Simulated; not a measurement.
## Angle-resolved view of monolayer TiSeS

How far below the vacuum do the levels of monolayer TiSeS lie, and where along the normal do they sit?

Main program and level: unnamed code; DFT, PBEsol, plane-wave PAW, default files, scalar-relativistic.

Report form: the programs' logs are mostly left out.

## 1. Set-up

Symmetry: P3m1, No. 156, trigonal system. Conventional cell: a = 3.488 Å, b = 3.488 Å, c = 6.182 Å, α = 90.00°, β = 90.00°, γ = 120.00°. Nearest to Se lie 3 Ti at 2.57 Å. Ti has 3 S at 2.41 Å and 3 Se at 2.57 Å nearest. Nearest to S lie 3 Ti at 2.41 Å. Farther neighbours and most contacts between anions are not listed.

## 2. The crystal that the slab is cut from

The crystal itself, as given and without relaxation, is the reference for what the surface changes.

input.yaml reads:

```yaml
crystal:
  lattice:
    - [3.4882679803, 0.0, 0.0]
    - [-1.7441339901, 3.0209286861, 0.0]
    - [0.0, 0.0, 6.18189375]
  atoms:
    - { symbol: Se, position: [0.6666666667, 0.3333333333, 0.24321068] }
    - { symbol: Ti, position: [0.3333333333, 0.6666666667, 0.9859768] }
    - { symbol: S, position: [0.0, 0.0, 0.77081351] }
kpoints:
  mp_grid: { grid: [6, 6, 4] }
scf:
  occupations: { method: fermi_dirac, width: 0.05 }
  n_extra_bands: 4
hamiltonian:
  xc: pbesol
  pseudopotentials: { kind: paw }
output:
  forces: true
  stress: true
```

Run with:

```sh
dft run input.yaml --threads 2 --pin off --max-ram 4096MiB --backend cpu --events-out ev --progress --plain --runs-dir out
```

Run time: 1.9 s. Hardware: 2 threads of Arm Neoverse V1, shared host; peak memory 0.36 GiB.

Numbers from this step:

* free energy: -8786.7068 eV
* energy at zero smearing: -8786.7020 eV
* smearing term TS: 0.009563 eV
* Fermi energy: 7.912 eV
* symmetry operations: 6
* pressure: -2.795 GPa

The largest force, 0.17 eV/Å, shows that the atoms would still move at this level, mesh and basis. At -2.8 GPa the cell is away from the equilibrium volume of this level: left free, it would shrink.

## 3. Relaxation

The cut or typed positions aren't at rest, and spectra shift with geometry, so the relaxation comes first. A dipole correction cancels the field between unlike faces. A dispersion term is on.

The cell differs from the one that the last finished run ended in (c 6.182 → 17.920 Å).

input.yaml reads:

```yaml
crystal:
  lattice:
    - [3.48826798, 0.0, 0.0]
    - [-1.74413399, 3.020928686, 0.0]
    - [0.0, 0.0, 17.9203091127]
  atoms:
    - { symbol: Se, position: [0.666666667, 0.333333333, 0.581480434] }
    - { symbol: Ti, position: [0.333333333, 0.666666667, 0.492743543] }
    - { symbol: S, position: [0.0, 0.0, 0.418519566] }
kpoints:
  mp_grid: { grid: [12, 12, 1] }
scf:
  occupations: { method: fermi_dirac, width: 0.05 }
  n_extra_bands: 8
hamiltonian:
  xc: pbesol
  pseudopotentials: { kind: paw }
  dispersion: d3bj
output:
  forces: true
  write_potential: true
  volumetric_format: []
efield:
  axis: 3
  dipole_correction: true
relax:
  f_tol: 0.03
  max_steps: 45
  cell: { fix: [c, alpha, beta] }
```

Wall time 18 s (2 threads); peak memory 0.45 GiB.

Relaxation path:

```
step  energy less that of the first step (eV)  largest force component (eV/Å)  pressure (GPa)  volume (Å³)
   1                                   0.0000                          0.2565           -1.31       188.84
   2                                  -0.0654                          0.1782           -0.34       176.74
   3                                  -0.0669                          0.1074            0.17       175.57
   4                                  -0.0676                          0.0127            0.00       175.64
  5*                                  -0.0673                          0.0127            0.00       175.64
```

Relaxation steps marked * repeat the geometry before them on a plane-wave basis chosen anew for their cell, so energy and pressure can jump there.

The run keeps the 6 symmetry operations that it works with, so distortions that break them were not tested.

```csv
cell as run,before,after,change
a (Å),3.488,3.364,-3.6 %
b (Å),3.488,3.364,-3.6 %
```

The atoms that moved most (Å, along periodic axes as changes of fractional coordinates times the final cell, across vacuum about the mean position):

```csv
atom,dx,dy,dz,length
Se1,0.000,0.000,0.044,0.044
S3,0.000,0.000,-0.040,0.040
```

The relaxed structure:

```
Se Ti S
1.0
     3.36417    0.00000    0.00000
    -1.68209    2.91346    0.00000
     0.00000    0.00000   17.92031
Se Ti S
1 1 1
Direct
  0.66667 0.33333 0.58394
  0.33333 0.66667 0.49251
  0.00000 0.00000 0.41629
```

This step gave:

```
free energy               : -8787.3972 eV
energy at zero smearing   : -8787.3932 eV
smearing term TS          : 0.008101 eV
Fermi energy              : -0.5126 eV
pressure                  : -0.002490 GPa
work function, upper face : 5.385 eV
work function, lower face : 5.487 eV
```

The relaxation ends with a largest force component of 0.013 eV/Å.

## 4. Layer-resolved bands, DOS and potential

The main run: bands along the zone's path, the projected DOS and the planar potential.

input.yaml reads:

```yaml
crystal:
  lattice:
    - [3.3641718811, 0.0, 0.0]
    - [-1.6820859406, 2.9134583118, 0.0]
    - [0.0, 0.0, 17.9203091127]
  atoms:
    - { symbol: Se, position: [0.6666666667, 0.3333333333, 0.5839447611] }
    - { symbol: Ti, position: [0.3333333333, 0.6666666667, 0.4925090764] }
    - { symbol: S, position: [0.0, 0.0, 0.4162897055] }
kpoints:
  mp_grid: { grid: [12, 12, 1] }
scf:
  occupations: { method: fermi_dirac, width: 0.05 }
  n_extra_bands: 8
hamiltonian:
  xc: pbesol
  pseudopotentials: { kind: paw }
output:
  forces: true
  write_potential: true
  volumetric_format: []
  efg: { contact_densities: true }
  dos:
    projected: true
    de: 0.05
    e_range: [-30, 12]
    method: { smearing: { sigma: 0.15, scheme: gaussian } }
  eigenstates:
    kpoints:
      - [0.33333333, 0.33333333, 0.0]
      - [0.31666667, 0.31666667, 0.0]
      - [0.3, 0.3, 0.0]
      - [0.28333333, 0.28333333, 0.0]
      - [0.26666667, 0.26666667, 0.0]
      - [0.25, 0.25, 0.0]
      # [... 40 more points ...]
      - [0.36666667, 0.26666667, 0.0]
      - [0.35, 0.3, 0.0]
    e_range: [-8.0, 4.0]
    unfold:
      supercell_matrix: [[1, 0, 0], [0, 1, 0], [0, 0, 1]]
      layers:
        axis: 3
        edges: [0.195309, 0.437076, 0.455632, 0.544368, 0.562924, 0.804691]
efield:
  axis: 3
  dipole_correction: true
```

Wall time 14 s (2 threads); peak memory 0.5 GiB.

Numbers from this step:

| Property | Result |
| --- | --- |
| free energy | -8786.6873 eV |
| energy at zero smearing | -8786.6832 eV |
| smearing term TS | 0.008100 eV |
| Fermi energy | -0.5125 eV |
| zero of energy | Fermi level |
| share of occupied states in no projected shell | 0.0099 of the occupied states in the window |
| DOS at the Fermi level | 0.889 states/eV/cell |
| work function, upper face | 5.384 eV |

A(k,E), total over k along the path and E. Zero: Fermi level.

Ten even steps from '0' (0.01 eV⁻¹) to '9' (5.71 eV⁻¹), each cell a mean:
```
321000244320001222220000022223
001222100000000011000000000000
001222210000000000012222222100
654322233310001355543333333456
223332222344345210000000000222
000012222225963221000000012100
000000000024242101222222210000
000000000230002221000011000000
000000123310001223322222100000
000012233321012322221000210000
001222212001210020012222243100
553221222223442234222222213455
334442220122123101201334454333
012223202200000120132100001210
221123441000000013432000000022
654432112210000222121222222245
011000000012222100002200001210
000000000000000000000122221000
000000000000000000000000000000
000000000000000000000000000000
000000000000000000000000000000
000000000000000000000000000000
```
Columns: k along the path (Å⁻¹) from 0 to 2.95; rows upwards: E (eV) from -7.7 to 3.39.

A(k,E), top over k along the path and E. Zero: Fermi level.

Ten even steps from '0' (0.00 eV⁻¹) to '9' (1.25 eV⁻¹), each cell a mean:
```
110000133220001211110000012111
000111100000000000000000000000
000000100000000000000000000000
221111123210001243321000000122
001111122244234200000000000110
000000000014951110000000011000
000000000025243100001000100000
000000001340003331000000000000
000000245520001434555555200000
000024555432123444541111320000
012435322002320031014444475210
665551121001110013111112225666
556521220010001001301222234555
112124301100000110242100000111
431144330000000002343100000134
655531012210000121112344444456
001000000012221000001200002210
000000000000000000000123321000
000000000000000000000000000000
000000000000000000000000000000
000000000000000000000000000000
000000000000000000000000000000
```
Columns: k along the path (Å⁻¹) from 0 to 2.95; rows upwards: E (eV) from -7.7 to 3.39.

A(k,E), middle over k along the path and E. Zero: Fermi level.

Ten even steps from '0' (0.00 eV⁻¹) to '9' (2.85 eV⁻¹), each cell a mean:
```
532101355320001222331000023345
012333200000000011000000000100
112343310000000000123445543211
986543334310001366776555556889
345543333354345310000000001343
000023333335963332100000023100
000000000014242101333322210000
000000000220002221000011000000
000000012100000111211111000000
000001122110001110110000000000
001111101001110010001111121000
432111112223432223211111112334
112321110122112100101233333211
001112101100000120122100000100
110012331000000002311000000011
222221012200000121111100011122
000000000012221000001100000100
000000000000000000000011110000
000000000000000000000000000000
000000000000000000000000000000
000000000000000000000000000000
000000000000000000000000000000
```
Columns: k along the path (Å⁻¹) from 0 to 2.95; rows upwards: E (eV) from -7.7 to 3.39.

A(k,E), bottom over k along the path and E. Zero: Fermi level.

Ten even steps from '_' (0.00 eV⁻¹) to '@' (1.22 eV⁻¹), each cell a mean:
```
......______::==++--::______..--::::::..__________..::......
____..::::::..__________________....________________________
____________________________________________________________
::..............::::..______..::--::::....____________....::
__................::====--====::______________________....__
__________..........::==%%==::::::..______________....______
____________________..--..--::____..::::::::::::::..________
__________________..::______::::..____________..____________
____________..::::::..________....::::....::::::..__________
________::--::::====--..__..--==--::--::..______....________
____..--::....::::____::::::..__::..__..----::::::--::..____
****++::..::++======--++**++======**==========----::==******
++++==**%%++::--....==--..::==::....::..::==**####%%##====++
__..++==::--::..----__________::--....----::........::++::__
--==......==##**..______________..++**--::..__________..==--
@@##******++....--::..______..::--::::++::----======----**@@
..::::..__________..::------::..________----______..::==--..
__________________________________________..--------::______
____________________________________________________________
____________________________________________________________
____________________________________________________________
____________________________________________________________
```
Columns: k along the path (Å⁻¹) from 0 to 2.95; rows upwards: E (eV) from -7.7 to 3.39.

Peaks of A(k,E) at the labelled points: for each region the eleven nearest the zero at most, each over 6 % of that point's highest, and the highest may be left out; weight and spread sum the levels within three half widths or 0.3 eV, so near peaks share levels. Peaks of the spectral function, the first 40 of 79 rows:

| point | weight on | E (eV) | A (1/eV) | weight near the peak | rms spread of levels (eV) |
| --- | --- | --- | --- | --- | --- |
| K | total | -4.46 | 4.139 | 3 | 0.117 |
| K | total | -4.22 | 6.81 | 3 | 0.117 |
| K | total | -2.92 | 3.559 | 1 | 0 |
| K | total | -2.52 | 4.581 | 2 | 0.07 |
| K | total | -2.42 | 4.51 | 2 | 0.07 |
| K | total | 1.4 | 4.169 | 3 | 0.118 |
| K | total | 1.64 | 6.457 | 3 | 0.118 |
| K | total | 3.22 | 3.613 | 2 | 0.131 |
| K | top | -4.22 | 2.453 | 0.776 | 0.025 |
| K | top | -2.92 | 1.36 | 0.402 | 0 |
| K | top | -2.4 | 1.562 | 0.521 | 0.048 |
| K | top | 1.64 | 0.7 | 0.249 | 0.075 |
| K | top | 3.22 | 0.462 | 0.213 | 0.126 |
| K | middle | -4.46 | 1.018 | 0.725 | 0.119 |
| K | middle | -4.22 | 1.629 | 0.725 | 0.119 |
| K | middle | -2.92 | 0.416 | 0.087 | 0 |
| K | middle | -2.42 | 1.84 | 0.789 | 0.07 |
| K | middle | 1.4 | 3.355 | 2.33 | 0.119 |
| K | middle | 1.62 | 4.902 | 2.33 | 0.119 |
| K | middle | 3.22 | 2.627 | 1.37 | 0.13 |
| K | bottom | -4.46 | 1.994 | 0.976 | 0.12 |
| K | bottom | -4.24 | 1.583 | 0.976 | 0.12 |
| K | bottom | -2.92 | 1.28 | 0.365 | 0 |
| K | bottom | -2.54 | 1.644 | 0.505 | 0.028 |
| K | bottom | 1.64 | 0.47 | 0.2 | 0.109 |
| K | bottom | 3.24 | 0.296 | 0.278 | 0.109 |
| Γ | total | -4.9 | 3.202 | 1 | 0 |
| Γ | total | -2.54 | 6.429 | 2 | 0 |
| Γ | total | -1.76 | 3.315 | 1 | 0 |
| Γ | total | 0.62 | 10.59 | 4 | 0.048 |
| Γ | total | 0.98 | 4.096 | 1 | 0 |
| Γ | top | -4.9 | 0.648 | 0.203 | 0 |
| Γ | top | -2.54 | 0.414 | 0.123 | 0 |
| Γ | top | -1.76 | 1.197 | 0.372 | 0 |
| Γ | top | 0.66 | 2.841 | 0.916 | 0.024 |
| Γ | middle | -4.9 | 1.434 | 0.448 | 0 |
| Γ | middle | -2.54 | 3.199 | 1 | 0 |
| Γ | middle | -1.76 | 0.794 | 0.229 | 0 |
| Γ | middle | 0.56 | 5.733 | 1.896 | 0.033 |
| Γ | middle | 0.98 | 2.117 | 0.552 | 0 |

The DOS has structure finer than the step of the table below, so its rows give means over 1 eV, whole bins alone (the curve runs from -15.8 to 5.62 eV). Peaks (eV: height): total -12.3: 5.06, -4.3: 4.82, -2.6: 4.62, 1.6: 5.57; S 3p -4.3: 1.85, -2.6: 2.16, -1.5: 0.867, 3.0: 0.693; Se 4p -4.3: 1.92, -2.9: 1.24, -2.1: 1.64, -1.5: 1.56; Ti 3d 0.7: 2.31, 1.7: 4.44, 3.0: 2.19, 3.8: 2.10; S 3s -12.3: 2.44.

* holds the states left over by the projection beside any projected weight of its own. DOS against E, zero at the Fermi level; means over each step; 7 of 8 lines; values in states/eV/cell:

| E (eV) | total | S 3p | Se 4p | Ti 3d | S 3s | Se 4s | Ti 4s |
| --- | --- | --- | --- | --- | --- | --- | --- |
| -15 | 0 | 0 | 0 | 0 | 0 | 0 | 0 |
| -14 | 0.262 | 0.00179 | 0.00272 | 1.9e-4 | 0.0576 | 0.105 | 0.0941 |
| -13 | 1.39 | 0.0135 | 0.0225 | 0.0419 | 0.539 | 0.586 | 0.179 |
| -12 | 2.34 | 0.0144 | 0.0182 | 0.176 | 1.05 | 1.02 | 0.0453 |
| -11 | 0 | 0 | 0 | 0 | 0 | 0 | 0 |
| -10 | 0 | 0 | 0 | 0 | 0 | 0 | 0 |
| -9 | 0 | 0 | 0 | 0 | 0 | 0 | 0 |
| -8 | 0 | 0 | 0 | 0 | 0 | 0 | 0 |
| -7 | 0 | 0 | 0 | 0 | 0 | 0 | 0 |
| -6 | 0.0421 | 0.0153 | 0.0131 | 0.00745 | 2.0e-4 | 1.8e-4 | 0.00554 |
| -5 | 1.33 | 0.579 | 0.343 | 0.234 | 0.0188 | 0.0179 | 0.116 |
| -4 | 2.62 | 1.04 | 0.922 | 0.429 | 0.0391 | 0.0373 | 0.0913 |
| -3 | 3.46 | 1.49 | 0.846 | 0.992 | 0.0311 | 0.0249 | 0.0257 |
| -2 | 2.58 | 0.796 | 1.18 | 0.485 | 0.0261 | 0.0340 | 0.0174 |
| -1 | 1.68 | 0.423 | 0.893 | 0.306 | 0.00729 | 0.0113 | 0.00680 |
| 0 | 0.983 | 0.135 | 0.153 | 0.654 | 0.00530 | 0.00445 | 0.00516 |
| 1 | 2.19 | 0.237 | 0.304 | 1.59 | 0.00324 | 0.00441 | 0.00743 |
| 2 | 3.12 | 0.185 | 0.320 | 2.54 | 0.00106 | 0.00477 | 0.0325 |
| 3 | 2.04 | 0.397 | 0.279 | 1.18 | 0.0415 | 0.0217 | 0.00367 |
| 4 | 1.96 | 0.334 | 0.381 | 1.06 | 0.0437 | 0.0316 | 0.0158 |
| 5 | 0.326 | 0.00200 | 0.00361 | 0.00462 | 0.00587 | 0.00443 | 0.0217 |

Sums over each group's atoms; a table of it gives point samples, which can step over narrow peaks. Table of DOS of the group by E, zero at the Fermi level; values in states/eV:

```csv
E (eV),layer 3: S 3p,layer 1: Se 4p,layer 2: Ti 3d,layer 3: S 3s,layer 1: Se 4s,layer 2: Ti 4s
-15,0,0,0,0,0,0
-14,0.00116,0.00131,3.5e-5,0.0439,0.0820,0.0809
-13,0.0108,0.0197,0.0128,0.340,0.447,0.181
-12,0.0124,0.0162,0.167,1.000,1.22,0.0201
-11,0,0,0,0,0,0
-10,0,0,0,0,0,0
-9,0,0,0,0,0,0
-8,0,0,0,0,0,0
-7,0,0,0,0,0,0
-6,5.7e-5,5.1e-5,2.8e-5,0,0,2.2e-5
-5,0.542,0.321,0.227,0.0169,0.0176,0.124
-4,0.916,0.871,0.404,0.0505,0.0492,0.103
-3,1.61,1.01,0.975,0.0370,0.0351,0.0274
-2,0.705,1.37,0.356,0.0240,0.0408,0.0153
-1,0.384,0.962,0.320,0.00503,0.0103,0.00642
0,0.112,0.107,0.540,0.00532,0.00446,0.00530
1,0.151,0.186,1.09,0.00178,0.00161,0.00506
2,0.182,0.304,3.21,0.00122,0.00524,0.0637
3,0.566,0.340,1.77,0.0708,0.0345,0.00654
4,0.338,0.431,1.27,0.0670,0.0478,0.0336
5,0.00196,0.00434,0.00447,0.00797,0.00616,0.0268
```

This run's widths, added to any smearing of the DOS itself: Gaussian 0.15 eV, Lorentzian 0.1 eV plus 0.08 an eV of depth. Table of intensity by binding energy, zero at the Fermi level; values in % of the maximum within 13 eV:

```
binding energy (eV)  100 eV  1486.7 eV  5950 eV
               -1.0    1.20       1.43    0.791
               -0.5    1.98       2.12     1.12
                0.0    17.2       7.60     3.42
                0.5    21.4       18.5     8.81
                1.0    33.4       51.7     25.3
                1.5    45.0       74.3     36.5
                2.0    48.8       73.6     36.5
                2.5    91.8       67.2     29.1
                3.0    82.4       67.6     29.7
                3.5    47.4       46.1     21.2
                4.0    46.4       58.0     28.5
                4.5    45.7       57.3     27.7
                5.0    25.4       28.9     14.3
                5.5    11.7       13.9     7.09
                6.0    4.32       5.51     3.13
                6.5    2.45       3.48     2.24
                7.0    1.76       2.84     2.05
                7.5    1.45       2.68     2.12
                8.0    1.32       2.78     2.37
                8.5    1.32       3.13     2.81
                9.0    1.44       3.78     3.53
                9.5    1.71       4.88     4.68
               10.0    2.24       6.79     6.65
               10.5    3.30       10.4     10.3
               11.0    5.64       18.3     18.3
               11.5    11.8       38.7     38.9
               12.0    25.2       82.8     83.2
               12.5    28.8       96.3     96.2
               13.0    18.2       64.0     64.4
               13.5    10.3       37.7     38.4
               14.0    5.83       21.5     21.9
               14.5    3.28       11.8     12.0
               15.0    2.05       7.18     7.24
               15.5    1.42       4.84     4.86
```

Maxima picked by a test of local sharpness, so broad peaks and shoulders can be missing; peaks within 0.45 eV of a curve's cut are left out. Valence peaks, by row:

| photon energy (eV) | binding energy (eV) | height (% of the maximum within 13 eV) | main shell | its share (%) |
| --- | --- | --- | --- | --- |
| 100 | 12.3 | 30.24 | Se 4s | 39.41 |
| 100 | 4.25 | 52.7 | Ti 3d | 56.8 |
| 100 | 2.65 | 100 | Ti 3d | 72.76 |
| 100 | 1.45 | 45.67 | Ti 3d | 57.93 |
| 100 | 0.45 | 21.8 | Ti 3d | 81.76 |
| 100 | 0.1 | 22.3 | Ti 3d | 88.94 |
| 1487 | 12.35 | 100 | Se 4s | 54.97 |
| 1487 | 4.25 | 69.59 | Se 4p | 65.37 |
| 1487 | 2.85 | 71.1 | Se 4p | 58.1 |
| 1487 | 2.1 | 76.01 | Se 4p | 75.12 |
| 1487 | 1.45 | 75.63 | Se 4p | 78.94 |
| 5950 | 12.35 | 100 | Se 4s | 66.4 |
| 5950 | 4.25 | 33.89 | Se 4p | 70.14 |
| 5950 | 2.85 | 30.92 | Se 4p | 69.8 |
| 5950 | 2.1 | 37.52 | Se 4p | 79.5 |
| 5950 | 1.45 | 37.08 | Se 4p | 84.12 |

From the Fermi level. Table of planar mean, electrostatic potential by z:

```csv
z (Å),"planar mean, electrostatic potential (eV)"
0.0,5.44
0.5,5.46
1.0,5.49
1.5,5.49
2.0,5.49
2.5,5.49
3.0,5.49
3.5,5.49
4.0,5.49
4.5,5.48
5.0,5.47
5.5,5.40
6.0,5.05
6.5,3.25
7.0,-3.44
7.5,-7.05
8.0,-7.22
8.5,-8.65
9.0,-9.16
9.5,-5.32
10.0,-4.73
10.5,-4.14
11.0,-2.39
11.5,3.05
12.0,4.88
12.5,5.27
13.0,5.36
13.5,5.38
14.0,5.38
14.5,5.38
15.0,5.38
15.5,5.38
16.0,5.38
16.5,5.38
17.0,5.38
17.5,5.41
```

[end of part 1 of 2]

[Logs are printed without paths, hosts, clocks, repeated set-up lines and the standing remarks that a program may print on its own settings, such as how far it seeks lower states.]

[Hosts, paths, dates, database ids (printed as entryN), source tags and the programs' standing remarks are cut or masked in the printed files.]

[Maps of the electrostatic potential energy from the program leave out the sawtooth potential of an applied field or a dipole correction, so their vacuum need not be flat; work functions include it.]
